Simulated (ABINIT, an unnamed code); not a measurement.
# ScGa3: vibrational entropy S against temperature, fitted and tested on a withheld row

System: ScGa3, 1 Sc and 3 Ga in the cell, space group Pm-3m. Cell as run: a = 4.054, b = 4.054, c = 4.054 Å, angles 90.0, 90.0, 90.0°, 4 atoms.

Method: DFT PBEsol, scalar-relativistic, plane waves, PseudoDojo norm-conserving pseudopotentials (ABINIT 10.8.3). Settings shared by all rows: cutoff 36 Ha, 6×6×6 k-mesh, nonlocal form Legendre, Gaussian occupations, smearing width 0.01 Ha, 2×2×2 q-mesh, DOS mesh 11×11×11. The base run prints -1.8 GPa, mostly the error of a finite basis; the relaxation, with a smoothed and higher cutoff, had brought the cell to rest. An error of this size shows a cutoff that is short for these files. λ is 0.51 by tetrahedra on the dense mesh and 0.45 by the unnamed code's sums without a broadening; neither is converged in the meshes. These are harmonic frequencies at zero temperature: anharmonic shifts and linewidths and thermal expansion are left out. The cutoff lies under the value recommended for these files.

Harmonic thermodynamic functions per atom, summed over the density of states scaled to three modes an atom; melting is ignored.

Computed values, one withheld:

| temperature (K) | vibrational entropy S (J/mol-atom/K) |
| --- | --- |
| 0 | 0.00 |
| 50 | 3.15 |
| 100 | 11.69 |
| 200 | 25.54 |
| 300 | 34.91 |
| 400 | 41.82 |
| 500 | 47.26 |
| 600 | 51.73 |
| 700 | 55.54 |
| 800 | 58.84 |
| 900 | 61.76 |
| 1000 | ? |

Q: Fit the rows given and predict the vibrational entropy S at temperature = 1000 K.

**Law.** At high temperature the harmonic entropy is S = 3R [ln(T/θ₀) + 1] + b/T², with kθ₀ the geometric mean of ħω, so S − 3R ln T is a straight line in 1/T² (3R = 24.943 J/(mol K), T in K). Only rows from 300 K up are used. In symbols, S − 3R ln T = c0 + c1 (10⁴/T²), with vibrational entropy S in J/mol-atom/K.

**Fit.** Least squares on 7 rows: the means are 0.0413953 for 10⁴/T² and -107.75 for S − 3R ln T; the sums about the means are Sxx = 0.00744136 and Sxy = 0.0417808. So c1 = Sxy/Sxx = 5.6147 and c0 = -107.75 − c1 × 0.0413953 = -107.983.

| temperature (K) | 10⁴/T² | S − 3R ln T | computed | fit | computed − fit |
| --- | --- | --- | --- | --- | --- |
| 300 | 0.11111 | -107.3617 | 34.91 | 34.913 | -0.003 |
| 400 | 0.0625 | -107.6275 | 41.82 | 41.815 | 0.005 |
| 500 | 0.04 | -107.7535 | 47.26 | 47.255 | 0.005 |
| 600 | 0.027778 | -107.8312 | 51.73 | 51.734 | -0.004 |
| 700 | 0.020408 | -107.8662 | 55.54 | 55.538 | 0.002 |
| 800 | 0.015625 | -107.8969 | 58.84 | 58.842 | -0.002 |
| 900 | 0.012346 | -107.9149 | 61.76 | 61.761 | -0.001 |

The intercept is 3R (1 − ln θ₀), so θ₀ = exp(1 − c0/3R) = 206 K, or 143 cm⁻¹.

**Prediction.** At temperature = 1000 K, 10⁴/T² = 0.01, the fit gives S − 3R ln T = -107.9269, so the law predicts 64.376 J/mol-atom/K. The computed value is 64.37 J/mol-atom/K, within one unit of its last digit of the prediction. The row lies beyond the fitted rows, so this is an extrapolation.

Wall times in the study that this comes from, which may hold more runs than are used here (ABINIT, PBEsol, ScGa3, 4 atoms, k-mesh 6×6×6, cutoff 36 Ha), on shared hosts:

| run | q-mesh | hardware | wall time |
| --- | --- | --- | --- |
| single point | – | 16 MPI ranks of Arm Neoverse V2 | 18 s |
| phonons by linear response | 2×2×2 | 16 MPI ranks of Arm Neoverse V2 | 19 min |
| phonon density of states | 2×2×2 | 1 thread of Arm Neoverse V2 | 0.61 s |

Each time is that of one step. Some steps read the files of earlier runs, which need not all be listed here.

[Hosts, paths, dates, database ids (printed as entryN), source tags and the programs' standing remarks are cut or masked in the printed files.]
